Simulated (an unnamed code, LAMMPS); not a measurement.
**How settings change the result for glassy 77ZrO2-23SiO2 (mol %) (90 atoms)**

One fixed geometry of glassy 77ZrO2-23SiO2 (mol %) (90 atoms) is solved on a ladder of settings. A setting counts as converged where the r.m.s. difference of forces stays under 1 % of the r.m.s. force.

Method: Kohn-Sham DFT, PBE, PAW (set soft_2), plane waves, in the unnamed code.

### Step 1. Starting point

The cell holds 90 atoms: 23 Zr, 7 Si and 60 O. Cell: a = 10.551 Å, b = 10.551 Å, c = 10.551 Å, α = 90.0°, β = 90.0°, γ = 90.0°. 90 atoms (23 Zr, 7 Si, 60 O) placed at random at 4.39 g/cm³, melted at 4000 K for 10 ps at fixed volume with the Morse and Coulomb pair potential with partial charges (Pedone, Malavasi, Menziani, Cormack and Segre, J. Phys. Chem. B 110, 11780 (2006)). Quenched from 1800 K to 300 K at 50 K/ps and fixed volume, held 10 ps at zero pressure, then minimised at fixed cell.

Limits known from the start: The quench rate of 50 K/ps is many orders above laboratory rates, so the cell is likely richer in defects and strain than a real sample. The network of bonds at the start is that of the classical potential that made the cell, and needn't be the one that DFT or experiment would give. Only the Γ point is sampled in the main run, in a cell whose shortest periodic width is 11 Å.

### Step 2. How the cell was made

A classical potential makes the cell.

This step: classical MD, Morse and Coulomb pair potential with partial charges (Pedone, Malavasi, Menziani, Cormack and Segre, J. Phys. Chem. B 110, 11780 (2006)) (LAMMPS 22 Jul 2025 - Update 4).

File in.lmp:

```
# melt-quench of Zr23Si7O60
units metal
atom_style charge
boundary p p p
region box block 0 10.7160 0 10.7160 0 10.7160
create_box 3 box
mass 1 91.2240   # Zr
mass 2 28.0850   # Si
mass 3 15.9990   # O
create_atoms 1 random 23 72177 NULL overlap 1.5 maxtry 2000
create_atoms 2 random 7 72184 NULL overlap 1.5 maxtry 2000
create_atoms 3 random 60 72191 NULL overlap 1.5 maxtry 2000
pair_style hybrid/overlay pedone 5.5 coul/long 8.0
pair_coeff * * coul/long
pair_coeff 1 3 pedone 0.206237 2.479675 2.436997 1   # Zr-O
pair_coeff 2 3 pedone 0.340554 2.006700 2.100000 1   # Si-O
pair_coeff 3 3 pedone 0.042395 1.379316 3.618701 22   # O-O
set type 1 charge 2.4
set type 2 charge 2.4
set type 3 charge -1.2
kspace_style pppm 1.0e-4
neigh_modify delay 0 every 1 check yes
thermo_style custom step time temp pe press density
thermo_modify norm yes
timestep 0.002
thermo 100
min_style cg
minimize 1e-4 1e-4 200 2000
reset_timestep 0
velocity all create 4000 72178 mom yes dist gaussian
fix lim all nve/limit 0.05
fix lan all langevin 4000 4000 0.2 72179 zero yes
thermo 500
run 1000 post no
# [... 22 lines left out ...]
thermo 1666
fix md all npt temp 300 300 0.2 iso 0 0 2
run 5000 post no
unfix md
thermo 100
min_style cg
minimize 0 1e-3 2000 20000
write_dump all custom glass.dump id type xs ys zs modify sort id
```

Started as:

```
lmp -in in.lmp -log none -nocite
```

Numbers of over 12 decimals in the logs are rounded to 6 here.

The log of the run:

```text
LAMMPS (22 Jul 2025 - Update 4)
Created orthogonal box = (0 0 0) to (10.716 10.716 10.716)
Created 23 atoms
Created 7 atoms
Created 60 atoms
PPPM initialization ...
  G vector (1/distance) = 0.38399468
  grid = 12 12 12
  estimated relative force accuracy = 6.2094894e-05
   Step          Time           Temp          PotEng         Press         Density
         0   0              0             -2.9406012      1175174        4.3919782
        76   0.152          0             -15.5686        52428.478      4.3919782
Minimization stats:
  Stopping criterion = energy tolerance
  Energy initial, next-to-last, final =
     -2.94060124708281  -15.5672177217274  -15.5686002638411
  Force two-norm initial, final = 370.5735 2.6293614
  Iterations, force evaluations = 76 101
   Step          Time           Temp          PotEng         Press         Density
[... 28 lines left out ...]
== T1800: mean square displacement over the hold 0.89 A^2
   Step          Time           Temp          PotEng         Press         Density
[... 12 lines left out ...]
   Step          Time           Temp          PotEng         Press         Density
[... 3 lines left out ...]
     34986   69.972         293.56122     -15.760892      6264.2996      4.5572716
     36000   72             276.40096     -15.766703      6586.6737      4.6013838
   Step          Time           Temp          PotEng         Press         Density
     36000   72             276.40096     -15.7667        6588.6184      4.6013838
     36013   72.026         276.40096     -15.80171       3810.8382      4.6013838
Minimization stats:
  Stopping criterion = linesearch alpha is zero
  Energy initial, next-to-last, final =
     -15.7666997378997  -15.8017099567572  -15.8017099567572
  Force two-norm initial, final = 13.340017 0.73531908
  Iterations, force evaluations = 13 61
```

### Step 3. Plane-wave single point

The first run fixes the reference, at a cutoff of 420 eV.

File input.yaml:

```yaml
crystal:
  lattice:
    - [10.55091, 0.0, 0.0]
    - [0.0, 10.55091, 0.0]
    - [0.0, 0.0, 10.55091]
  atoms:
    - { symbol: Zr, position: [0.13118, 0.66354, 0.18394] }
    - { symbol: Zr, position: [0.97556, 0.19603, 0.31899] }
    - { symbol: Zr, position: [0.23315, 0.5175, 0.50047] }
    - { symbol: Zr, position: [0.42636, 0.65947, 0.276] }
    - { symbol: Zr, position: [0.08428, 0.99393, 0.11319] }
    - { symbol: Zr, position: [0.62882, 0.6012, 0.51697] }
    - { symbol: Zr, position: [0.38522, 0.61207, 0.75024] }
    - { symbol: Zr, position: [0.94314, 0.35496, 0.62231] }
    - { symbol: Zr, position: [0.92016, 0.70524, 0.61835] }
    - { symbol: Zr, position: [0.926, 0.75113, 0.96933] }
    - { symbol: Zr, position: [0.65593, 0.82485, 0.7471] }
    - { symbol: Zr, position: [0.35701, 0.41466, 0.05486] }
    - { symbol: Zr, position: [0.38985, 0.84276, 0.99173] }
    - { symbol: Zr, position: [0.43137, 0.93201, 0.50764] }
    - { symbol: Zr, position: [0.78988, 0.04459, 0.54339] }
    - { symbol: Zr, position: [0.17408, 0.84174, 0.71388] }
    - { symbol: Zr, position: [0.80497, 0.60629, 0.27901] }
    - { symbol: Zr, position: [0.46668, 0.09961, 0.75035] }
    - { symbol: Zr, position: [0.05918, 0.38815, 0.04067] }
    - { symbol: Zr, position: [0.6045, 0.61162, 0.99124] }
    - { symbol: Zr, position: [0.97094, 0.14815, 0.84169] }
    - { symbol: Zr, position: [0.7715, 0.34798, 0.03784] }
    - { symbol: Zr, position: [0.64023, 0.86093, 0.24968] }
    - { symbol: Si, position: [0.41239, 0.23058, 0.44004] }
    - { symbol: Si, position: [0.22933, 0.3304, 0.77639] }
    - { symbol: Si, position: [0.09398, 0.91946, 0.42972] }
    - { symbol: Si, position: [0.63641, 0.39966, 0.74532] }
    - { symbol: Si, position: [0.68353, 0.31063, 0.35198] }
    - { symbol: Si, position: [0.31128, 0.11881, 0.19457] }
    - { symbol: Si, position: [0.80297, 0.04192, 0.06794] }
    - { symbol: O, position: [0.73876, 0.65347, 0.67999] }
    - { symbol: O, position: [0.97908, 0.03204, 0.44125] }
    - { symbol: O, position: [0.02999, 0.31726, 0.45569] }
    - { symbol: O, position: [0.79624, 0.16072, 0.97371] }
    - { symbol: O, position: [0.62057, 0.0061, 0.66508] }
    - { symbol: O, position: [0.87539, 0.16867, 0.6714] }
    - { symbol: O, position: [0.31317, 0.7056, 0.11774] }
    - { symbol: O, position: [0.51457, 0.72892, 0.84821] }
    - { symbol: O, position: [0.44265, 0.56166, 0.4502] }
    - { symbol: O, position: [0.92854, 0.3252, 0.17066] }
    - { symbol: O, position: [0.42788, 0.1317, 0.55398] }
    - { symbol: O, position: [0.29156, 0.99063, 0.10456] }
    - { symbol: O, position: [0.62149, 0.67608, 0.32236] }
    - { symbol: O, position: [0.39133, 0.12926, 0.32005] }
    - { symbol: O, position: [0.00943, 0.73978, 0.78962] }
    - { symbol: O, position: [0.00737, 0.5804, 0.03264] }
    - { symbol: O, position: [0.26347, 0.68493, 0.61621] }
    - { symbol: O, position: [0.81514, 0.77798, 0.17562] }
    - { symbol: O, position: [0.02302, 0.53448, 0.59908] }
    - { symbol: O, position: [0.53816, 0.77453, 0.58544] }
    - { symbol: O, position: [0.43722, 0.51481, 0.91339] }
    - { symbol: O, position: [0.09073, 0.2836, 0.73446] }
    - { symbol: O, position: [0.67141, 0.44259, 0.89248] }
    - { symbol: O, position: [0.90115, 0.95502, 0.98186] }
    - { symbol: O, position: [0.2114, 0.39259, 0.91823] }
    - { symbol: O, position: [0.82601, 0.8837, 0.65481] }
    - { symbol: O, position: [0.49804, 0.97964, 0.90125] }
    - { symbol: O, position: [0.54245, 0.76777, 0.1017] }
    - { symbol: O, position: [0.30772, 0.33586, 0.44725] }
    - { symbol: O, position: [0.72382, 0.45595, 0.38824] }
    - { symbol: O, position: [0.32213, 0.21969, 0.79532] }
    - { symbol: O, position: [0.75774, 0.40044, 0.6546] }
    - { symbol: O, position: [0.99237, 0.58482, 0.29113] }
    - { symbol: O, position: [0.07451, 0.17044, 0.00795] }
    - { symbol: O, position: [0.35166, 0.23367, 0.11079] }
    - { symbol: O, position: [0.0888, 0.81129, 0.05467] }
    - { symbol: O, position: [0.15521, 0.13208, 0.24322] }
    - { symbol: O, position: [0.19943, 0.46606, 0.15404] }
    - { symbol: O, position: [0.6706, 0.96527, 0.41081] }
    - { symbol: O, position: [0.48991, 0.51646, 0.15147] }
    - { symbol: O, position: [0.24082, 0.64091, 0.34661] }
    - { symbol: O, position: [0.08874, 0.87419, 0.28535] }
    - { symbol: O, position: [0.27611, 0.44787, 0.68943] }
    - { symbol: O, position: [0.79138, 0.21185, 0.41117] }
    - { symbol: O, position: [0.67819, 0.00328, 0.12679] }
    - { symbol: O, position: [0.74279, 0.74218, 0.91368] }
    - { symbol: O, position: [0.90795, 0.06635, 0.18287] }
    - { symbol: O, position: [0.75028, 0.53354, 0.10488] }
    - { symbol: O, position: [0.57748, 0.26374, 0.75971] }
    - { symbol: O, position: [0.67834, 0.29281, 0.20222] }
    - { symbol: O, position: [0.05824, 0.82533, 0.54467] }
    - { symbol: O, position: [0.8124, 0.68764, 0.45755] }
    - { symbol: O, position: [0.55204, 0.2867, 0.41738] }
    - { symbol: O, position: [0.45192, 0.85096, 0.3294] }
    - { symbol: O, position: [0.27717, 0.75054, 0.85622] }
    - { symbol: O, position: [0.92301, 0.34898, 0.90403] }
    - { symbol: O, position: [0.23523, 0.95482, 0.46537] }
    - { symbol: O, position: [0.54107, 0.50295, 0.67781] }
    - { symbol: O, position: [0.35177, 0.9384, 0.69198] }
    - { symbol: O, position: [0.08929, 0.00159, 0.78938] }
kpoints:
  mp_grid: { grid: [1, 1, 1] }
hamiltonian:
  xc: pbe
scf:
  occupations: { method: fixed }
output:
  forces: true
  stress: true
  populations: true
  dos:
    method: { smearing: { sigma: 0.1 } }
    de: 0.1
    projected: { site_lists: { O: [O], Si: [Si], Zr: [Zr] } }
  eigenvalues: true
  write_density: true
  write_potential: true
  volumetric_format: npy
  elf: true
```

Started as:

```
dft run input.yaml --threads 4 --pin off --max-ram 8192MiB --backend cpu --events-out ev --progress --plain --runs-dir out
```

The log of the run:

```text
Engine: dft, aarch64-unknown-linux-gnu
Pseudopotentials: kind: paw
Pseudopotential: Zr, paw, valence charge 12, recommended cutoff 420 eV (normal), Zr.paw
Pseudopotential: Si, paw, valence charge 4, recommended cutoff 420 eV (normal), Si.paw
Pseudopotential: O, paw, valence charge 6, recommended cutoff 420 eV (normal), O.paw
[... 5 lines on functional and potentials left out ...]
Crystal: 90 atoms, lattice volume = 1174.545 Å³
Basis set: ecut = 420 eV, 22983 PW (Γ), exchange–correlation on 144×144×144 points (8 copies of the dense FFT grid, shifted against one another)
Bands: 422, of which v1, the nominal top of the filled ones, is band 332 counted from 1 (331 counted from 0)
Symmetry: 1 space group operations
Space group: P1 (ITA 1), of the structure as read, at distance tolerance 1.1e-4 Å
k-points: 1
[... 7 lines on functional and potentials left out ...]
Initial density: superposition of atomic densities (neutral atoms: chi_scale 0, normalization atom), corrected by the library's trained network
Initial wavefunctions: pseudopotential atomic-orbital guess
Functional: x = pbe(κ = 0.804, μ = 0.219515), c = pbe(β = 0.066725)
SCF iter   1: F=—  HF=-134854.401888 eV  |F-HF|=—  |Δ(HF+E_count)|=         —  Δρ=4.03e-3  dr2=1.68e-1  ethr=1.77e-3  ⟨swp⟩=5.0  Hψ=1413  notcnv=0  defer=87
preconditioner: auto → Resta (q_TF=auto, 2.481 Å⁻¹)  ε∞=3.9  [insulator: Δε(μ)=3.215 eV  Ē_g=15.910 eV  n_scr=304 (ndim 8)  ℏωp=26.9 eV  f_vac=0.086  ε∞_Penn≈3.9]
SCF iter   2: F=—  HF=-134854.378925 eV  |F-HF|=—  |Δ(HF+E_count)|=   2.30e-2  Δρ=2.14e-3  dr2=3.19e-2  ethr=2.52e-5  ⟨swp⟩=2.0  Hψ=819  notcnv=0  defer=88
SCF iter   3: F=—  HF=-134854.379946 eV  |F-HF|=—  |Δ(HF+E_count)|=   1.02e-3  Δρ=9.75e-4  dr2=9.53e-3  ethr=4.80e-6  ⟨swp⟩=2.0  Hψ=534  notcnv=0  defer=88
SCF iter   4: F=—  HF=-134854.381252 eV  |F-HF|=—  |Δ(HF+E_count)|=   1.31e-3  Δρ=2.80e-4  dr2=9.60e-4  ethr=1.44e-6  ⟨swp⟩=2.0  Hψ=534  notcnv=0  defer=88
SCF iter   5: F=—  HF=-134854.381375 eV  |F-HF|=—  |Δ(HF+E_count)|=   1.23e-4  Δρ=1.52e-4  dr2=2.58e-4  ethr=1.45e-7  ⟨swp⟩=2.0  Hψ=577  notcnv=0  defer=84
SCF iter   6: F=—  HF=-134854.381438 eV  |F-HF|=—  |Δ(HF+E_count)|=   6.30e-5  Δρ=5.05e-5  dr2=3.21e-5  ethr=3.88e-8  ⟨swp⟩=2.0  Hψ=576  notcnv=0  defer=82
SCF iter   7: F=—  HF=-134854.383783 eV  |F-HF|=—  |Δ(HF+E_count)|=   2.34e-3  Δρ=3.31e-5  dr2=1.20e-5  ethr=4.83e-9  ⟨swp⟩=2.0  Hψ=747  notcnv=0  defer=83
SCF iter   8: F=—  HF=-134854.383785 eV  |F-HF|=—  |Δ(HF+E_count)|=   2.01e-6  Δρ=9.82e-6  dr2=1.17e-6  ethr=1.81e-9  ⟨swp⟩=2.0  Hψ=577  notcnv=0  defer=83
SCF iter   9: F=—  HF=-134854.383786 eV  |F-HF|=—  |Δ(HF+E_count)|=   1.43e-6  Δρ=5.36e-6  dr2=3.35e-7  ethr=1.76e-10  ⟨swp⟩=2.0  Hψ=581  notcnv=0  defer=83
SCF iter  10: F=-134854.383786 eV  HF=-134854.383786 eV  |F-HF|=6.08e-9  |Δ(HF+E_count)|=   1.21e-7  Δρ=2.27e-6  dr2=5.88e-8  ethr=1.51e-11  ⟨swp⟩=19.0  Hψ=3413  notcnv=0
SCF 1 converged in 10 iterations: F = -134854.383786 eV  dr2 = 5.88e-8
  greatest PAW one-centre occupation: 0.995 electrons in one spin orbital (limit 2), on the Zr atom at site 11 (counted from 0), in its partial waves of l = 0
SCF converged after 10 iterations
Free energy (F): -134854.383786 eV
Harris-Foulkes:  -134854.383786 eV  (|F-HF|=6.08e-9)
Internal energy: -134854.383786 eV  (E = F + TS)
E sigma→0 (E₀):  -134854.383786 eV
Fermi energy:    7.702264 eV
--- Per-component energies (eV) ---
  E_band       = -3754.447313
  E_kinetic    = 18580.603165
  E_local      = -45207.699477  (includes V_loc(G=0)·N_el)
  E_nonlocal   = 4792.019661
  E_hartree    = 16247.993394
  E_xc         = -8583.034760
  E_vxc        = -10432.713336  (∫ρ·V_xc dr)
  E_paw        = -81000.246546  (= ΣΔE_a)
  E_vpaw       = -3982.789463  (= ΣTr[D̂ρ^β])
  E_aug_tail   = 0.149843  (compensation charges beyond the density's cutoff)
  E_ewald      = -39684.169067
  E_smearing   = -0.000000  (= −TS)
  E_closure    = -0.000000  (closes the sum)
  Σ components = -134854.383786   (vs F -134854.383786, Δ=0.00e0)
--- Forces (eV/Å), atoms counted from 1 ---
  atom   1  Zr    -1.39422911    -0.11508220     0.62575896
  atom   2  Zr     0.45691884     1.06975668     0.48914565
  atom   3  Zr     0.47935998     0.15447270    -0.99205969
  atom   4  Zr     0.06668584    -0.37607460     0.05827825
  atom   5  Zr    -1.28387359    -0.06587979    -0.65640660
  atom   6  Zr     0.33893383     0.40467660     0.19019396
  atom   7  Zr     0.42194104     0.74080478     0.18306680
  atom   8  Zr     0.21579279     0.68369605    -1.40721769
  atom   9  Zr    -1.47599465    -0.86767146    -0.71091544
  atom  10  Zr    -0.06613369    -0.83895957    -0.25135160
  atom  11  Zr     0.29424368     0.14340329    -1.04330305
  atom  12  Zr     0.26241645     0.14826039     1.40063853
  atom  13  Zr     0.44511656     0.11429827    -0.71260196
  atom  14  Zr    -0.39326535     0.11101113    -0.22291412
[...]
atom  89  O      0.08083588    -0.16497906    -0.65780916
  atom  90  O     -0.10561028    -0.15587563    -0.11586526
  max |Σ_I F_I| component: 9.87e-5 eV/Å
--- Stress (GPa, compression-positive) ---
        3.123789       1.567106       2.638831
        1.567107       0.864003       0.081837
        2.638831       0.081837       1.936719
  P = ⅓ Tr σ = 1.9748 GPa (19.748 kbar)
--- Band table (eV) ---
  k-point 0: bands = ["-41.2233", "-40.7170", "-40.7094", "-40.6702", [... 406 levels ...], "14.3256", "14.3377", "14.4397", "14.4436", "14.5210", "14.6219", "14.6388", "14.7229", "14.7706", "14.8120", "14.8857", "14.9769"]
--- Löwdin populations: 90 sites ---
  site symbol       q [e]
     0     Zr     10.5587
     1     Zr     10.4639
     2     Zr     10.3761
[...]
89      O      6.6793
  spilling = 0.005991 (of n_electrons = 664.000000)
```

It took 27 s on 4 threads of Arm Neoverse V1, shared host; peak memory 1.6 GiB.

The run gave:

| Property | Result |
| --- | --- |
| free energy | -134854.3838 eV |
| free energy per atom | -1498.3820 eV/atom |
| SCF cycles | 10 |
| pressure | 1.975 GPa |
| r.m.s. force component | 0.759 eV/Å |
| longest force | 3.634 eV/Å |
| Fermi energy | 7.702 eV |
| gap (highest filled to lowest empty level) | 3.197 eV |
| spilling of the projection | 0.005991 |

The r.m.s. force component of 0.76 eV/Å and the pressure of 2.0 GPa set the scale for the differences below.

### Step 4. Functional LDA

LDA has no gradient correction and tends to overbind.

This step: Kohn-Sham DFT, LDA, PAW (set soft_2), plane waves (unnamed code).

input.yaml, the sections that differ from step 3:

```yaml
hamiltonian:
  xc: lda
output:
  forces: true
  stress: true
  populations: intrinsic
  dos:
    method: { smearing: { sigma: 0.08 } }
    de: 0.1
    projected: { site_lists: { O: [O], Si: [Si], Zr: [Zr] } }
  eigenvalues: true
# crystal, kpoints, scf: as in step 3
```

The log of the run:

```text
[...]
Crystal: 90 atoms, lattice volume = 1174.545 Å³
Basis set: ecut = 420 eV, 22983 PW (Γ)
Bands: 422, of which v1, the nominal top of the filled ones, is band 332 counted from 1 (331 counted from 0)
Symmetry: 1 space group operations
[...]
k-points: 1
[...]
SCF iter   1: F=—  HF=-131492.338690 eV  |F-HF|=—  |Δ(HF+E_count)|=         —  Δρ=1.64e-2  dr2=2.97e0  ethr=1.77e-3  ⟨swp⟩=5.0  Hψ=1417  notcnv=0  defer=87
[...]
SCF iter  10: F=—  HF=-131491.617315 eV  |F-HF|=—  |Δ(HF+E_count)|=   1.51e-7  Δρ=4.39e-6  dr2=2.34e-7  ethr=1.71e-10  ⟨swp⟩=2.0  Hψ=551  notcnv=0  defer=82
SCF iter  11: F=-131491.617315 eV  HF=-131491.617315 eV  |F-HF|=6.05e-9  |Δ(HF+E_count)|=   3.22e-8  Δρ=1.74e-6  dr2=4.13e-8  ethr=1.51e-11  ⟨swp⟩=14.0  Hψ=2233  notcnv=0
SCF 1 converged in 11 iterations: F = -131491.617315 eV  dr2 = 4.13e-8
[...]
SCF converged after 11 iterations
Free energy (F): -131491.617315 eV
[...]
Internal energy: -131491.617315 eV  (E = F + TS)
E sigma→0 (E₀):  -131491.617315 eV
Fermi energy:    7.318402 eV
[...]
Σ components = -131491.617315   (vs F -131491.617315, Δ=0.00e0)
--- Forces (eV/Å), atoms counted from 1 ---
  atom   1  Zr    -1.29679714    -0.19633753     0.61152895
  atom   2  Zr     0.38334391     0.94264653     0.46298739
  atom   3  Zr     0.73347909     0.26064859    -0.85829952
  atom   4  Zr     0.13775307    -0.30521705     0.01682666
[...]
atom  90  O     -0.21899698    -0.18903264    -0.11869000
  max |Σ_I F_I| component: 1.48e-4 eV/Å
--- Stress (GPa, compression-positive) ---
       -6.418051       1.502889       2.645148
        1.502889      -8.511447       0.196796
        2.645148       0.196796      -7.510710
  P = ⅓ Tr σ = -7.4801 GPa (-74.801 kbar)
--- Band table (eV) ---
[...]
--- intrinsic populations: 90 sites ---
  site symbol       q [e]
     0     Zr     10.6163
     1     Zr     10.5264
     2     Zr     10.4358
[...]
89      O      6.6998
  spilling = 0.000000 (of n_electrons = 664.000000)
```

Wall time 25 s (4 threads); peak memory 1.6 GiB; 95 s of CPU time.

Forces differ from the reference by 132 meV/Å r.m.s., 17 % of their size; the pressure by -9.5 GPa and the gap by -0.062 eV.

(Part 1 of 3 ends here.)

[Logs are printed without paths, hosts, clocks, repeated set-up lines and the standing remarks that a program may print on its own settings, such as how far it seeks lower states.]

[Hosts, paths, dates, database ids (printed as entryN), source tags and the programs' standing remarks are cut or masked in the printed files.]
